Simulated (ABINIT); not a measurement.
# A GW run on NbInO4 (P2/c) in ABINIT, with inputs changed

A base run on NbInO4 (P2/c), then changed inputs.

Program: ABINIT 10.8.3. Level of theory: LDA and many-body steps on it, plane waves. Results are calculated unless marked as measured.

### 1. Set-up

Symmetry: P2/c, No. 13, monoclinic system. The conventional cell has a = 4.835 Å, b = 5.771 Å, c = 5.144 Å, α = 90.00°, β = 91.13°, γ = 90.00°. Nearest to Nb lie 6 O at 1.88 to 2.15 Å. Nearest to In lie 6 O at 2.10 to 2.23 Å. Nearest to O lie 1 Nb at 1.88 Å and 2 In at 2.15 to 2.23 Å. O has 2 Nb at 1.98 to 2.15 Å and 1 In at 2.10 Å nearest. Farther neighbours and most contacts between anions are not listed.

The cell and positions come from the Crystallography Open Database and are kept as given unless a step says otherwise.

### 2. Screening, 2×2×2 mesh, 146 bands, screening to 108.8 eV

This step: ABINIT 10.8.3; RPA screening on LDA, plane waves, norm-conserving pseudopotentials.

The RPA dielectric matrix is built and inverted for each q.

run.abi

```
acell 3*1.0 Angstrom
rprim 
  4.835500000000 0.000000000000 -0.000000000000
  0.000000000000 5.770900000000 0.000000000000
  -0.101444525800 0.000000000000 5.142999611900
ntypat 3
znucl 41 49 8
natom 12
typat 1 1 2 2 3 3 3 3 3 3 3 3
xred 
  0.000000000000 0.177900000000 0.250000000000
  0.000000000000 0.822100000000 0.750000000000
  0.500000000000 0.682500000000 0.250000000000
  0.500000000000 0.317500000000 0.750000000000
  0.260000000000 0.618000000000 0.901000000000
  0.740000000000 0.618000000000 0.599000000000
  0.740000000000 0.382000000000 0.099000000000
  0.260000000000 0.382000000000 0.401000000000
  0.217000000000 0.898000000000 0.438000000000
  0.783000000000 0.898000000000 0.062000000000
  0.783000000000 0.102000000000 0.562000000000
  0.217000000000 0.102000000000 0.938000000000
pp_dirpath "pseudos"
pseudos "Nb.upf, In.upf, O.upf"
ecut 42
ngkpt 2 2 2
nshiftk 1
shiftk 0 0 0
kptopt 1
chksymbreak 0
istwfk *1
occopt 1
irdwfk 1
optdriver 3
nband 146
ecuteps 4
inclvkb 2
awtr 1
symchi 1
indata_prefix "in"
outdata_prefix "out"
tmpdata_prefix "tmp"
```

The run is started by

```
$ OMP_NUM_THREADS=1 mpirun -n 16 abinit run.abi > log
```

What it wrote:

```text
.Version 10.8.3 of ABINIT. v10.8.2 released Aug 2026.

 Symmetries : space group P2/c (# 13); Bravais mP (primitive monocl.)
[... echo of the input left out ...]
== DATASET  1 ==================================================================
-   mpi_nproc: 16, omp_nthreads: 1 (-1 if OMP is not activated)

--- !DatasetInfo
iteration_state: {dtset: 1, }
dimensions: {natom: 12, nkpt: 8, mband: 146, nsppol: 1, nspinor: 1, nspden: 1, mpw: 12604, }
cutoff_energies: {ecut:  42.0, pawecutdg:  -1.0, }
electrons: {nelect:   1.16000000E+02, charge:   0.00000000E+00, occopt:   1.00000000E+00, tsmear:   1.00000000E-02, }

 SCREENING: Calculation of the susceptibility and dielectric matrices

 Based on a program developped by R.W. Godby, V. Olevano, G. Onida, and L. Reining.
 Incorporated in ABINIT by V. Olevano, G.-M. Rignanese, and M. Torrent.
.Using double precision arithmetic ; gwpc =  8

[... cell and pseudopotentials left out ...]
--------------------------------------------------------------------------------

 ==== K-mesh for the wavefunctions ====
 Number of points in the irreducible wedge :     8
[... list of points left out ...]
 Together with  4 symmetry operations and time-reversal symmetry
 yields     8 points in the full Brillouin Zone.

 ==== Q-mesh for the screening function ====
 Number of points in the irreducible wedge :     8
[... list of points left out ...]
 Together with  4 symmetry operations and time-reversal symmetry
 yields     8 points in the full Brillouin Zone.

 setmesh: FFT mesh size selected  =    36x   45x   40
          total number of points  =        64800

 vcoul_init : cutoff-mode = AUXILIARY_FUNCTION
 q-points for optical limit:   1
     1)      0.000010    0.000020    0.000030

- screening: taking advantage of time-reversal symmetry
- Maximum band index for partially occupied states nbvw = 58
- Remaining bands to be divided among processors   nbcw = 88
- Number of bands treated by each node ~5

 Number of electrons calculated from density =  116.0000; Expected =  116.0000
 average of density, n =  0.119773
 r_s =    1.2585
 omega_plasma =   33.3838 [eV]

 calculating chi0 at frequencies [eV] :
  1    0.000000E+00    0.000000E+00
  2    0.000000E+00    3.338379E+01

--------------------------------------------------------------------------------
  q-point number  1        q = ( 0.000000, 0.000000, 0.000000) [r.l.u.]
--------------------------------------------------------------------------------
[... chi0 elements left out ...]
 For q-point:  0.000010 0.000020 0.000030
  dielectric constant =   5.3691
  dielectric constant without local fields =   5.7950

  Average fulfillment of the sum rule on Im[epsilon] for q-point    1 :     37.04  [%]
[... wings left out ...]
  q-point number  2        q = ( 0.500000, 0.000000, 0.000000) [r.l.u.]
--------------------------------------------------------------------------------
[... chi0 elements left out ...]
  Average fulfillment of the sum rule on Im[epsilon] for q-point    2 :     42.53  [%]

 [... 6 further q-points ...]
```

Run time: 2.5 min. Hardware: 16 MPI ranks of Arm Neoverse N1, shared host; peak memory 13 GiB; 39 min of CPU time.

This step gave:

```yaml
eps_infinity_with_local_fields_on_this_mesh_along_the_program_s_q_direction: 5.369
the_same_without_local_fields: 5.795
plasma_frequency: 33.38 eV
plane_waves_in_the_screening_matrix: 369
```

Local fields lower ε∞ by 7 %. On a Γ-centred mesh this coarse the value itself is usually too large, while a short band sum pulls it down.

### 3. Base

The self-energy is evaluated for the states that the input lists, and the levels follow from it, in one-shot runs by the linearised quasiparticle equation.

This step: G0W0 on LDA, plane waves, norm-conserving pseudopotentials.

Changes to run.abi since step 2:

```diff
@@ -33,8 +33,19 @@
 irdwfk 1
-optdriver 3
+optdriver 4
 nband 146
+gwcalctyp 0
+ecutsigx 42
+symsigma 1
+nkptgw 3
+kptgw 
+  0.5000000000 0.0000000000 0.0000000000
+  0.0000000000 0.5000000000 0.0000000000
+  0.0000000000 0.0000000000 0.0000000000
+bdgw 
+  57 61
+  57 60
+  57 60
 ecuteps 4
-inclvkb 2
-awtr 1
-symchi 1
+irdscr 1
+ppmodel 1
 indata_prefix "in"
```

What it wrote:

```text
.Version 10.8.3 of ABINIT. v10.8.2 released Aug 2026.

 Symmetries : space group P2/c (# 13); Bravais mP (primitive monocl.)
[... echo of the input left out ...]
== DATASET  1 ==================================================================
-   mpi_nproc: 16, omp_nthreads: 1 (-1 if OMP is not activated)

--- !DatasetInfo
iteration_state: {dtset: 1, }
dimensions: {natom: 12, nkpt: 8, mband: 146, nsppol: 1, nspinor: 1, nspden: 1, mpw: 12604, }
cutoff_energies: {ecut:  42.0, pawecutdg:  -1.0, }
electrons: {nelect:   1.16000000E+02, charge:   0.00000000E+00, occopt:   1.00000000E+00, tsmear:   1.00000000E-02, }

 SIGMA: Calculation of the GW corrections

 Based on a program developped by R.W. Godby, V. Olevano, G. Onida, and L. Reining.
 Incorporated in ABINIT by V. Olevano, G.-M. Rignanese, and M. Torrent.
.Using double precision arithmetic ; gwpc =  8

[... cell and pseudopotentials left out ...]
--------------------------------------------------------------------------------

 ==== K-mesh for the wavefunctions ====
 Number of points in the irreducible wedge :     8
[... list of points left out ...]
 Together with  4 symmetry operations and time-reversal symmetry
 yields     8 points in the full Brillouin Zone.

 ==== Q-mesh for screening function ====
 Number of points in the irreducible wedge :     8
[... list of points left out ...]
 Together with  4 symmetry operations and time-reversal symmetry
 yields     8 points in the full Brillouin Zone.

 vcoul_init : cutoff-mode = AUXILIARY_FUNCTION
 q-points for optical limit:   1
     1)      0.000010    0.000020    0.000030
 setmesh: FFT mesh size selected  =    54x   64x   60
          total number of points  =       207360

 Number of electrons calculated from density =  116.0000; Expected =  116.0000
 average of density, n =  0.119773
 r_s =    1.2585
 omega_plasma =   33.3838 [eV]

 === KS Band Gaps ===
  >>>> For spin  1
   Minimum direct gap =   3.3699 [eV], located at k-point      :   0.0000  0.5000  0.0000
   Fundamental gap    =   3.3236 [eV], Top of valence bands at :   0.5000  0.0000  0.0000
                                       Bottom of conduction at :   0.0000  0.5000  0.0000
 SIGMA fundamental parameters:
 PLASMON POLE MODEL  1
 number of plane-waves for SigmaX                12583
 number of plane-waves for SigmaC and W            369
 number of plane-waves for wavefunctions         12583
 number of bands                                   146
 number of independent spin polarizations            1
 number of spinorial components                      1
 number of k-points in IBZ                           8
 number of q-points in IBZ                           8
 number of symmetry operations                       4
 number of k-points in BZ                            8
 number of q-points in BZ                            8
 number of frequencies for dSigma/dE                 9
 frequency step for dSigma/dE [eV]                0.25
 number of omega for Sigma on real axis              0
 max omega for Sigma on real axis  [eV]           0.00
 zcut for avoiding poles [eV]                     0.10

 EPSILON^-1 parameters (SCR file):
 dimension of the eps^-1 matrix on file            369
 dimension of the eps^-1 matrix used               369
 number of plane-waves for wavefunctions         12583
 number of bands                                   146
 number of q-points in IBZ                           8
 number of frequencies                               2
 number of real frequencies                          1
 number of imag frequencies                          1

 matrix elements of self-energy operator (all in [eV])

 Perturbative Calculation

--- !SelfEnergy_ee
iteration_state: {dtset: 1, }
kpoint     : [   0.500,    0.000,    0.000, ]
spin       : 1
KS_gap     :    3.918
QP_gap     :    5.893
Delta_QP_KS:    1.974
data: !SigmaeeData |
     Band     E0 <VxcDFT>   SigX SigC(E0)      Z dSigC/dE  Sig(E)    E-E0       E
       57   5.149 -19.492 -24.602   5.243   0.777  -0.288 -19.389   0.103   5.252
       58   5.394 -19.746 -24.905   5.305   0.778  -0.285 -19.632   0.113   5.508
       59   9.313 -17.626 -11.314  -3.755   0.816  -0.225 -15.539   2.088  11.400
       60   9.360 -17.686 -11.419  -3.550   0.817  -0.225 -15.468   2.218  11.578
       61   9.360 -17.274 -11.419  -3.550   0.817  -0.225 -15.392   1.882  11.243

--- !SelfEnergy_ee
iteration_state: {dtset: 1, }
kpoint     : [   0.000,    0.500,    0.000, ]
spin       : 1
KS_gap     :    3.370
QP_gap     :    5.232
Delta_QP_KS:    1.862
data: !SigmaeeData |
     Band     E0 <VxcDFT>   SigX SigC(E0)      Z dSigC/dE  Sig(E)    E-E0       E
       57   5.053 -19.382 -24.375   5.121   0.778  -0.285 -19.283   0.099   5.152
[...]
--- !SelfEnergy_ee
iteration_state: {dtset: 1, }
kpoint     : [   0.000,    0.000,    0.000, ]
spin       : 1
KS_gap     :    3.624
QP_gap     :    5.489
Delta_QP_KS:    1.865
data: !SigmaeeData |
     Band     E0 <VxcDFT>   SigX SigC(E0)      Z dSigC/dE  Sig(E)    E-E0       E
[...]
58   5.278 -19.664 -24.772   5.253   0.778  -0.286 -19.551   0.113   5.391
       59   8.902 -17.011 -11.396  -3.210   0.822  -0.216 -15.033   1.978  10.880
       60   9.339 -17.140 -11.734  -3.108   0.822  -0.217 -15.252   1.888  11.227

== END DATASET(S) ==============================================================
================================================================================

 -outvars: echo values of variables after computation  --------
           etotal      0.0000000000E+00
            nband         146
             nkpt           8
          spgroup          13
 [... the other variables as echoed above ...]

 Calculation completed.
```

Elapsed: 21 s, on 16 MPI ranks; peak memory 4.3 GiB.

Numbers from this step:

* G0W0 gap on the points computed: 5.232 eV
* starting gap on the mesh: 3.324 eV
* k of the valence top: 0, 0.5, 0
* k of the conduction bottom: 0, 0.5, 0
* Z at the valence top: 0.782
* Z at the conduction bottom: 0.825
* least direct G0W0 gap on the computed points: 5.232 eV

The gap on the mesh goes from 3.32 eV to 5.23 eV, a correction of +1.91 eV.

### 4. Exchange cutoff

Changes to run.abi since step 3:

```diff
@@ -36,3 +36,3 @@
 gwcalctyp 0
-ecutsigx 42
+ecutsigx 84
 symsigma 1
```

What it wrote:

```text
.Version 10.8.3 of ABINIT. v10.8.2 released Aug 2026.

 Symmetries : space group P2/c (# 13); Bravais mP (primitive monocl.)
[... echo of the input left out ...]
== DATASET  1 ==================================================================
-   mpi_nproc: 16, omp_nthreads: 1 (-1 if OMP is not activated)

--- !DatasetInfo
iteration_state: {dtset: 1, }
dimensions: {natom: 12, nkpt: 8, mband: 146, nsppol: 1, nspinor: 1, nspden: 1, mpw: 12604, }
cutoff_energies: {ecut:  42.0, pawecutdg:  -1.0, }
electrons: {nelect:   1.16000000E+02, charge:   0.00000000E+00, occopt:   1.00000000E+00, tsmear:   1.00000000E-02, }

 SIGMA: Calculation of the GW corrections

 Based on a program developped by R.W. Godby, V. Olevano, G. Onida, and L. Reining.
 Incorporated in ABINIT by V. Olevano, G.-M. Rignanese, and M. Torrent.
.Using double precision arithmetic ; gwpc =  8

[... cell and pseudopotentials left out ...]
--------------------------------------------------------------------------------

 ==== K-mesh for the wavefunctions ====
 Number of points in the irreducible wedge :     8
[... list of points left out ...]
 Together with  4 symmetry operations and time-reversal symmetry
 yields     8 points in the full Brillouin Zone.

 ==== Q-mesh for screening function ====
 Number of points in the irreducible wedge :     8
[... list of points left out ...]
 Together with  4 symmetry operations and time-reversal symmetry
 yields     8 points in the full Brillouin Zone.

 vcoul_init : cutoff-mode = AUXILIARY_FUNCTION
 q-points for optical limit:   1
     1)      0.000010    0.000020    0.000030
 setmesh: FFT mesh size selected  =    72x   80x   72
          total number of points  =       414720

 Number of electrons calculated from density =  116.0000; Expected =  116.0000
[...]
number of plane-waves for wavefunctions         12583
 number of bands                                   146
 number of q-points in IBZ                           8
 number of frequencies                               2
 number of real frequencies                          1
 number of imag frequencies                          1

 matrix elements of self-energy operator (all in [eV])

 Perturbative Calculation

--- !SelfEnergy_ee
iteration_state: {dtset: 1, }
kpoint     : [   0.500,    0.000,    0.000, ]
spin       : 1
KS_gap     :    3.918
QP_gap     :    5.894
Delta_QP_KS:    1.975
data: !SigmaeeData |
     Band     E0 <VxcDFT>   SigX SigC(E0)      Z dSigC/dE  Sig(E)    E-E0       E
       57   5.149 -19.492 -24.604   5.243   0.777  -0.288 -19.390   0.101   5.251
       58   5.394 -19.746 -24.907   5.305   0.778  -0.285 -19.634   0.112   5.506
       59   9.313 -17.626 -11.314  -3.755   0.816  -0.225 -15.539   2.087  11.400
[...]
--- !SelfEnergy_ee
iteration_state: {dtset: 1, }
kpoint     : [   0.000,    0.500,    0.000, ]
spin       : 1
KS_gap     :    3.370
QP_gap     :    5.234
Delta_QP_KS:    1.864
data: !SigmaeeData |
     Band     E0 <VxcDFT>   SigX SigC(E0)      Z dSigC/dE  Sig(E)    E-E0       E
[...]
--- !SelfEnergy_ee
iteration_state: {dtset: 1, }
kpoint     : [   0.000,    0.000,    0.000, ]
spin       : 1
KS_gap     :    3.624
QP_gap     :    5.489
Delta_QP_KS:    1.866
data: !SigmaeeData |
     Band     E0 <VxcDFT>   SigX SigC(E0)      Z dSigC/dE  Sig(E)    E-E0       E
[...]
59   8.902 -17.011 -11.397  -3.210   0.822  -0.216 -15.033   1.978  10.879
       60   9.339 -17.140 -11.735  -3.108   0.822  -0.217 -15.252   1.887  11.226

== END DATASET(S) ==============================================================
================================================================================

 -outvars: echo values of variables after computation  --------
           etotal      0.0000000000E+00
            nband         146
             nkpt           8
          spgroup          13
 [... the other variables as echoed above ...]

 Calculation completed.
```

Elapsed: 26 s, on 16 MPI ranks; peak memory 8.2 GiB; 6.8 min of CPU time.

This step gave:

* G0W0 gap on the points computed: 5.234 eV
* starting gap on the mesh: 3.324 eV
* k of the valence top: 0, 0.5, 0
* k of the conduction bottom: 0, 0.5, 0
* Z at the valence top: 0.782
* Z at the conduction bottom: 0.825
* least direct G0W0 gap on the computed points: 5.234 eV

### 5. Smaller part of the screening matrix

Changes to run.abi since step 4:

```diff
@@ -36,3 +36,3 @@
 gwcalctyp 0
-ecutsigx 84
+ecutsigx 42
 symsigma 1
@@ -47,3 +47,3 @@
   57 60
-ecuteps 4
+ecuteps 1
 irdscr 1
```

What it wrote:

```text
.Version 10.8.3 of ABINIT. v10.8.2 released Aug 2026.

 Symmetries : space group P2/c (# 13); Bravais mP (primitive monocl.)
[... echo of the input left out ...]
== DATASET  1 ==================================================================
-   mpi_nproc: 16, omp_nthreads: 1 (-1 if OMP is not activated)

--- !DatasetInfo
iteration_state: {dtset: 1, }
dimensions: {natom: 12, nkpt: 8, mband: 146, nsppol: 1, nspinor: 1, nspden: 1, mpw: 12604, }
cutoff_energies: {ecut:  42.0, pawecutdg:  -1.0, }
electrons: {nelect:   1.16000000E+02, charge:   0.00000000E+00, occopt:   1.00000000E+00, tsmear:   1.00000000E-02, }

 SIGMA: Calculation of the GW corrections

 Based on a program developped by R.W. Godby, V. Olevano, G. Onida, and L. Reining.
 Incorporated in ABINIT by V. Olevano, G.-M. Rignanese, and M. Torrent.
.Using double precision arithmetic ; gwpc =  8

[... cell and pseudopotentials left out ...]
--------------------------------------------------------------------------------

 ==== K-mesh for the wavefunctions ====
 Number of points in the irreducible wedge :     8
[... list of points left out ...]
 Together with  4 symmetry operations and time-reversal symmetry
 yields     8 points in the full Brillouin Zone.

 ==== Q-mesh for screening function ====
 Number of points in the irreducible wedge :     8
[... list of points left out ...]
 Together with  4 symmetry operations and time-reversal symmetry
 yields     8 points in the full Brillouin Zone.

 vcoul_init : cutoff-mode = AUXILIARY_FUNCTION
 q-points for optical limit:   1
     1)      0.000010    0.000020    0.000030
 setmesh: FFT mesh size selected  =    54x   64x   60
          total number of points  =       207360

 Number of electrons calculated from density =  116.0000; Expected =  116.0000
[...]
number of plane-waves for wavefunctions         12583
 number of bands                                   146
 number of q-points in IBZ                           8
 number of frequencies                               2
 number of real frequencies                          1
 number of imag frequencies                          1

 matrix elements of self-energy operator (all in [eV])

 Perturbative Calculation

--- !SelfEnergy_ee
iteration_state: {dtset: 1, }
kpoint     : [   0.500,    0.000,    0.000, ]
spin       : 1
KS_gap     :    3.918
QP_gap     :    7.027
Delta_QP_KS:    3.108
data: !SigmaeeData |
     Band     E0 <VxcDFT>   SigX SigC(E0)      Z dSigC/dE  Sig(E)    E-E0       E
       57   5.149 -19.492 -24.602   3.995   0.834  -0.199 -20.421  -0.930   4.220
       58   5.394 -19.746 -24.905   4.023   0.835  -0.198 -20.694  -0.949   4.446
       59   9.313 -17.626 -11.314  -3.738   0.839  -0.192 -15.467   2.159  11.472
[...]
--- !SelfEnergy_ee
iteration_state: {dtset: 1, }
kpoint     : [   0.000,    0.500,    0.000, ]
spin       : 1
KS_gap     :    3.370
QP_gap     :    6.341
Delta_QP_KS:    2.971
data: !SigmaeeData |
     Band     E0 <VxcDFT>   SigX SigC(E0)      Z dSigC/dE  Sig(E)    E-E0       E
[...]
--- !SelfEnergy_ee
iteration_state: {dtset: 1, }
kpoint     : [   0.000,    0.000,    0.000, ]
spin       : 1
KS_gap     :    3.624
QP_gap     :    6.493
Delta_QP_KS:    2.870
data: !SigmaeeData |
     Band     E0 <VxcDFT>   SigX SigC(E0)      Z dSigC/dE  Sig(E)    E-E0       E
[...]
59   8.902 -17.011 -11.396  -3.316   0.846  -0.183 -15.068   1.943  10.845
       60   9.339 -17.140 -11.734  -3.358   0.847  -0.181 -15.405   1.735  11.074

== END DATASET(S) ==============================================================
================================================================================

 -outvars: echo values of variables after computation  --------
           etotal      0.0000000000E+00
            nband         146
             nkpt           8
          spgroup          13
 [... the other variables as echoed above ...]

 Calculation completed.
```

It took 10 s on 16 MPI ranks; peak memory 3.8 GiB.

Numbers from this step:

```yaml
g0w0_gap_on_the_points_computed: 6.325 eV
starting_gap_on_the_mesh: 3.324 eV
k_of_the_valence_top: 0, 0.5, 0
k_of_the_conduction_bottom: 0, 0, 0
z_at_the_valence_top: 0.837
z_at_the_conduction_bottom: 0.846
least_direct_g0w0_gap_on_the_computed_points: 6.34 eV
```

[end of part 1 of 2]

[Paths, hosts, dates, memory and timing lines, banners, echoed tables and standing remarks are left out of the program output.]

[Logs are printed without paths, hosts, clocks, repeated set-up lines and the standing remarks that a program may print on its own settings, such as how far it seeks lower states.]

[Runs of the session that timed out or met a known fault of the program may be left out.]

[Hosts, paths, dates, database ids (printed as entryN), source tags and the programs' standing remarks are cut or masked in the printed files.]

[G0W0 gaps are taken among the corrected bands and points alone; a level outside them can change the order at an edge.]

[Where the unnamed code stands beside ABINIT at settings called matched, ABINIT's density can come from a denser mesh and the files from another edition; pairs whose starting gaps differed by over 0.03 eV were left out, so agreement reads better than it is.]
